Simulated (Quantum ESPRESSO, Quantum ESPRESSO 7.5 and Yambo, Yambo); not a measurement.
# How the form of the self-energy moves the gap of GaN (P6_3mc)

How much does the gap of GaN (P6_3mc) depend on the approximation to the self-energy?

Program: Quantum ESPRESSO 7.5 and Yambo 5.3.0. Level of theory: PBE and many-body steps on it, plane waves. Results are calculated unless marked as measured.

The database entry behind the starting cell differs from later determinations by our own check (about 0.3 % short, ideal inner coordinate), so it need not match the best structure at ambient conditions.

### 1. Set-up

The structure is hexagonal, space group P6_3mc (No. 186). Conventional cell: a = 3.180 Å, b = 3.180 Å, c = 5.166 Å, α = 90.00°, β = 90.00°, γ = 120.00°. Nearest to Ga lie 4 N at 1.94 to 1.95 Å. Nearest to N lie 4 Ga at 1.94 to 1.95 Å. Farther neighbours and most contacts between anions are not listed.

The cell and positions come from the Crystallography Open Database and are kept as given unless a step says otherwise.

### 2. Empty states on the mesh, 6×6×4 mesh, 214 bands

This step: Quantum ESPRESSO 7.5; DFT, PBE, plane waves, norm-conserving pseudopotentials.

The sums over transitions need many empty states on a uniform mesh; this step solves for them.

The input, pw.in:

```
&control
  calculation = 'nscf'
  prefix = 'x'
  outdir = 'o'
  pseudo_dir = 'pseudo'
/
&system
  ibrav = 0
  nat = 4
  ntyp = 2
  ecutwfc = 104.0
  nbnd = 214
  force_symmorphic = .true.
/
&electrons
  conv_thr = 1e-9
  electron_maxstep = 80
  diago_full_acc = .true.
  diago_thr_init = 5e-6
/
ATOMIC_SPECIES
  Ga 69.723 Ga.upf
  N 14.007 N.upf
CELL_PARAMETERS angstrom
  3.1800000000 0.0000000000 0.0000000000
  -1.5900000000 2.7539607840 0.0000000000
  0.0000000000 0.0000000000 5.1660000000
ATOMIC_POSITIONS crystal
  Ga 0.3333333333 0.6666666667 0.0000000000
  Ga 0.6666666667 0.3333333333 0.5000000000
  N 0.3333333333 0.6666666667 0.3750000000
  N 0.6666666667 0.3333333333 0.8750000000
K_POINTS automatic
  6 6 4 0 0 0
```

The run is started by

```sh
> OMP_NUM_THREADS=1 mpirun -n 4 pw.x -nk 4 -in pw.in > pw.out
```

Output:

```text
Program PWSCF v.7.5 starts

     This program is part of the open-source Quantum ESPRESSO suite
     for quantum simulation of materials; please cite
         "P. Giannozzi et al., J. Phys.:Condens. Matter 21 395502 (2009);
         "P. Giannozzi et al., J. Phys.:Condens. Matter 29 465901 (2017);
         "P. Giannozzi et al., J. Chem. Phys. 152 154105 (2020);
     in publications or presentations arising from this work. More details at

     Atomic positions and unit cell read from directory:
     o/x.save/

     Message from routine setup:
[...]
66.9675  66.9675  69.1710  69.1710  69.1710  69.1710  71.2748  71.2748
     [... 15 further rows ...]
   146.0485 146.0485 146.0485 146.0485 146.1432 146.1432 147.2997 147.2998
   147.8192 147.8192 147.8192 147.8192 148.1735 148.1735

          k = 0.0000 0.1925 0.0000 (  5469 PWs)   bands (ev):

     [... further k-points ...]

     highest occupied, lowest unoccupied level (ev):    11.8561   13.8570

     XML data file, pseudopotentials, collected wavefunctions

=------------------------------------------------------------------------------=
   JOB DONE.
=------------------------------------------------------------------------------=
```

Wall time 58 s (4 MPI ranks of Arm Neoverse V2, shared host); peak memory 0.61 GiB.

This step gave:

```
gap                                                           : 2.001 eV
k of the valence top                                          : 0, 0, 0
k of the conduction bottom                                    : 0, 0, 0
least direct gap                                              : 2.001 eV
k points computed                                             : 24
lowest point of the top converged band, above the valence top : 136.3174 eV
```

On this mesh the gap is 2.001 eV.

The density comes from a self-consistent run that is not shown.

### 3. Conversion and set-up

This step: Yambo 5.3.0; conversion and set-up on PBE, plane waves, norm-conserving pseudopotentials.

The states are converted to the many-body program's format and the q mesh is built.

The run is started by

```sh
> (cd o/x.save; p2y > p2y.log; mv SAVE ../..); yambo > setup.log
```

Output:

```text
 Yambo, version 5.3.0

 [02] CORE Variables Setup
 =========================

  [02.01] Unit cells
  ==================

  Cell kind             :  HCP
  Atoms in the cell     :  Ga  N
  number of Ga atoms    :  2
  number of N  atoms    :  2

  List of atomic masses
  Mass of Ga    :  69.72300
  Mass of N     :  14.00700

  List of atomic coordinates    : [cc]
  Ga1       : -0.30047E-09   3.4695       0.0000      order 1
  Ga2       :  3.004665  1.734744  4.881163  order 2
  N1       : -0.30047E-09   3.4695       3.6609      order 3
[...]
Q [ 1]         [rlu]:  0.000000  0.000000  0.000000
 Q [ 2]         [rlu]:  0.000000  0.000000  0.250000
 Q [ 3]         [rlu]:  0.000000  0.000000 -0.500000
[...]
Q [ 8]         [rlu]: -0.12609E-16  0.33333      0.25000
 Q [ 9]         [rlu]: -0.12609E-16  0.33333     -0.50000
 Q [10]         [rlu]:  0.18914E-16 -0.50000       0.0000
     [... 12 further rows ...]
 Q [23]         [rlu]:  0.12609E-16 -0.33333      0.25000
 Q [24]         [rlu]: -0.166667 -0.333333  0.250000

  [03.01] X indexes
  =================

   [03.01.01] Sigma indexes
   ========================

 [06] Game Over & Game summary
```

### 4. G0W0, Godby-Needs plasmon pole

G0W0 replaces the xc potential by the self-energy, built once from these orbitals. Only a window of levels is corrected, while the sums run over the empty bands that the input names.

This step: G0W0 on PBE, plane waves, norm-conserving pseudopotentials.

The input, gw2.in:

```
HF_and_locXC
gw0
dyson
ppa
em1d
rim_cut
RandQpts= 1000000
RandGvec= 1 RL
EXXRLvcs= 104 Ry
VXCRLvcs= 416 Ry
Chimod= "HARTREE"
% BndsRnXp
 1 | 102 |
%
NGsBlkXp= 11.5 Ry
% LongDrXp
 1 | 1 | 1 |
%
% GbndRnge
 1 | 102 |
%
DysSolver= "n"
ExtendOut
PPAPntXp= 27.21138 eV
% QPkrange
 1 | 1 | 25 | 28 |
%
```

The run is started by

```sh
> OMP_NUM_THREADS=1 mpirun -n 4 yambo -F gw2.in -J gw2 -C gw2 > gw2.log
```

Output:

```text
 Yambo, version 5.3.0

 [02] CORE Variables Setup
 =========================

  [... cell, symmetries and grids as in the set-up ...]

  [02.05] Energies & Occupations
  ==============================

  [X] === General ===
  [X] Electronic Temperature                        :  0.000000  0.000000 [eV K]
  [X] Bosonic    Temperature                        :  0.000000  0.000000 [eV K]
  [X] Finite Temperature mode                       : no
  [X] El. density                                   :  0.11494E+25 [cm-3]
  [X] Fermi Level                                   :  11.85610 [eV]

  [X] === Gaps and Widths ===
  [X] Conduction Band Min                           :  2.000871 [eV]
  [X] Valence Band Max                              :  0.000000 [eV]
  [X] Filled Bands                                  :  26
  [X] Empty Bands                                   :   27  214
  [X] Direct Gap                                    :  2.000871 [eV]
  [X] Direct Gap localized at k                     :  1
  [X] Indirect Gap                                  :  2.000871 [eV]
  [X] Indirect Gap between kpts                     :  1  1
  [X] Last valence band width                       :  2.707424 [eV]
  [X] 1st conduction band width                     :  4.527718 [eV]

 [03] Transferred momenta grid and indexing
 ==========================================

 IBZ Q-points                                      :  24
 BZ  Q-points                                      :  144

 K/Q-points units:
 rlu = crystal or reduced units; cc = cartesian coordinates; iku = interal k-units

 Q [ 1]         [rlu]:  0.000000  0.000000  0.000000
 Q [ 2]         [rlu]:  0.000000  0.000000  0.250000
 Q [ 3]         [rlu]:  0.000000  0.000000 -0.500000
 Q [ 4]         [rlu]: -0.63047E-17  0.16667       0.0000
 Q [ 5]         [rlu]: -0.63047E-17  0.16667      0.25000
 Q [ 6]         [rlu]: -0.63047E-17  0.16667     -0.50000
 Q [ 7]         [rlu]: -0.12609E-16  0.33333       0.0000
 Q [ 8]         [rlu]: -0.12609E-16  0.33333      0.25000
 Q [ 9]         [rlu]: -0.12609E-16  0.33333     -0.50000
 Q [10]         [rlu]:  0.18914E-16 -0.50000       0.0000
     [... 12 further rows ...]
 Q [23]         [rlu]:  0.12609E-16 -0.33333      0.25000
 Q [24]         [rlu]: -0.166667 -0.333333  0.250000

 [04] Coloumb potential Random Integration (RIM)
 ===============================================

  [04.01] RIM initialization
  ==========================

  * Diagonal components only detected *

  8 x (sBL volume)        :  0.045137 [a.u.]
  sBZ random points       :  1000000
  Points outside the sBZ  :   7994252
  RL volume               :  0.812463 [a.u.]
  Integrated volume       :  0.813047 [a.u.]

  [04.02] RIM integrals
  =====================

  Gamma point sphere radius             :  0.064584 [a.u.]
  Points outside the sphere             :   799512
  [Int_sBZ(q=0) 1/q^2]*(Vol_sBZ)^(-1/3) =:  7.693166
                                 should be <:  7.795600

  Summary of Coulomb integrals for non-metallic bands |Q|[au] RIM/Bare

  Q [1] 0.100000E-4 0.986860 * Q [2] 0.160904 0.991252
  Q [4] 0.201220 1.084243 * Q [5] 0.257643 1.044913
  Q [22] 0.257643 1.045669 * Q [3] 0.321808 1.006357
  Q [13] 0.348524 1.029178 * Q [6] 0.379539 1.012759
  Q [14] 0.383874 1.021857 * Q [7] 0.402441 1.021951
  Q [23] 0.433415 1.017871 * Q [8] 0.433415 1.017418
[...]
Q [18] 0.622083 1.008157 * Q [11] 0.624737 1.009299
  Q [12] 0.684081 1.007302 * Q [19] 0.697048 1.007759
  Q [20] 0.715378 1.007101 * Q [21] 0.767747 1.005934

 [05] Dipoles
 ============

  [05.01] Setup: observables and procedures
  =========================================

  [WARNING] [x,Vnl] slows the Dipoles computation. To neglect it rename the ns.kb_pp file

 [06] Dynamic Dielectric Matrix (PPA)
 ====================================

 [WR./gw2//ndb.pp]---------------------------------------------------------------
  Brillouin Zone Q/K grids (IBZ/BZ)                :   24  144   24  144
  RL vectors                                       :   6741 [WF]
  Coulomb cutoff potential                         : none
  Electronic Temperature                           :  0.000000 [K]
  Bosonic    Temperature                           :  0.000000 [K]
  PPA    diel. fun.  energies                      : Perdew, Burke & Ernzerhof(X)+Perdew, Burke & Ernzerhof(C)
  wavefunctions                                    : Perdew, Burke & Ernzerhof(X)+Perdew, Burke & Ernzerhof(C)
  Global Gauge                                     : length
  X matrix size                                    :  245
  X band range                                     :    1  102
  X e/h energy range                               : -1.000000 -1.000000 [eV]
  X Time ordering                                  : R
  X Hxc Kernel                                     : HARTREE
  X Drude frequency                                :  0.000000  0.000000
  X poles                                          :  100.0000 [o/o]
  RL vectors in the sum                            :   6741
  [r,Vnl] included                                 : yes
  Field direction                                  :  0.577350E-5  0.577350E-5  0.577350E-5
  BZ energy Double Grid                            : no
  BZ energy DbGd points                            : 0
  BZ Q point size factor                           : -1.000000
  X Optical Averaged directions                    : none

 [07] Local Exchange-Correlation + Non-Local Fock
 ================================================

 [VXC] Plane waves :   43821
 [EXS] Plane waves :   5479

 QP @ state[ 1 ] K range:  1  1
 QP @ state[ 1 ] b range:  25  28

 [xc] Functional : Perdew, Burke & Ernzerhof(X)+Perdew, Burke & Ernzerhof(C)
 [xc] LIBXC used to calculate xc functional
  PP Number of Atomic Species                      :  2
  NLCC RL compoments                               :   43821
  PP Number of Atomic Species                      :  2
  NLCC RL compoments                               :   43821

 [xc] E_xc :  -48.25349 [Ha]
      E_xc :  -96.50698 [Ry]

  Local XC kind (lXC) : Perdew, Burke & Ernzerhof(X)+Perdew, Burke & Ernzerhof(C)
  Non-Local XC kind (nlXC) : Hartree-Fock

  Corrections @ K [1] :  [eV]
 <25|nlXC|25> = -22.54482 -0.14324E-16 <25|lXC|25> = -19.13767  0.000000
 <26|nlXC|26> = -22.54481  0.11960E-16 <26|lXC|26> = -19.13767  0.47204E-16
 <27|nlXC|27> = -10.17952 -0.19273E-17 <27|lXC|27> = -14.21472 -0.18882E-15
 <28|nlXC|28> = -9.062920 -0.33300E-18 <28|lXC|28> = -14.00871  0.000000

 [08] Dyson equation: Newton solver
 ==================================

  [08.01] G0W0 (W PPA)
  ====================

  [  GW  ] Bands range     :    1  102
  [GW/PPA] G damping       :  0.100000 [eV]

  QP @ state[ 1 ] K range:  1  1
  QP @ state[ 1 ] b range:  25  28

   Sc/G bands                                       :    1  102
   Sc/G damping                                     :  0.100000 ev
   Sc bands terminator                              : no
   Sx RL components                                 :   5479

   QP @ state[ 1 ] K range                          :  1  1
   QP @ state[ 1 ] b range                          :  25  28
   GF energies kind                                 : Perdew, Burke & Ernzerhof(X)+Perdew, Burke & Ernzerhof(C)
   GF WF`s kind                                     : Perdew, Burke & Ernzerhof(X)+Perdew, Burke & Ernzerhof(C)
   Xs energies kind                                 : Perdew, Burke & Ernzerhof(X)+Perdew, Burke & Ernzerhof(C)
   Xs WF`s kind                                     : Perdew, Burke & Ernzerhof(X)+Perdew, Burke & Ernzerhof(C)

 [11] Game Over & Game summary
```

Numbers from this step:

* G0W0 gap on the points computed: 2.857 eV
* starting gap on the mesh: 2.001 eV
* k of the valence top: 0, 0, 0
* k of the conduction bottom: 0, 0, 0
* least direct G0W0 gap on the computed points: 2.857 eV
* Z at the valence top: 0.7928
* Z at the conduction bottom: 0.8191

The gap on the mesh goes from 2.00 eV to 2.86 eV, a correction of +0.86 eV.

[end of part 1 of 2]

[Paths, hosts, dates, memory and timing lines, banners, echoed tables and standing remarks are left out of the program output.]

[Logs are printed without paths, hosts, clocks, repeated set-up lines and the standing remarks that a program may print on its own settings, such as how far it seeks lower states.]

[Runs of the session that timed out or met a known fault of the program may be left out.]

[Hosts, paths, dates, database ids (printed as entryN), source tags and the programs' standing remarks are cut or masked in the printed files.]
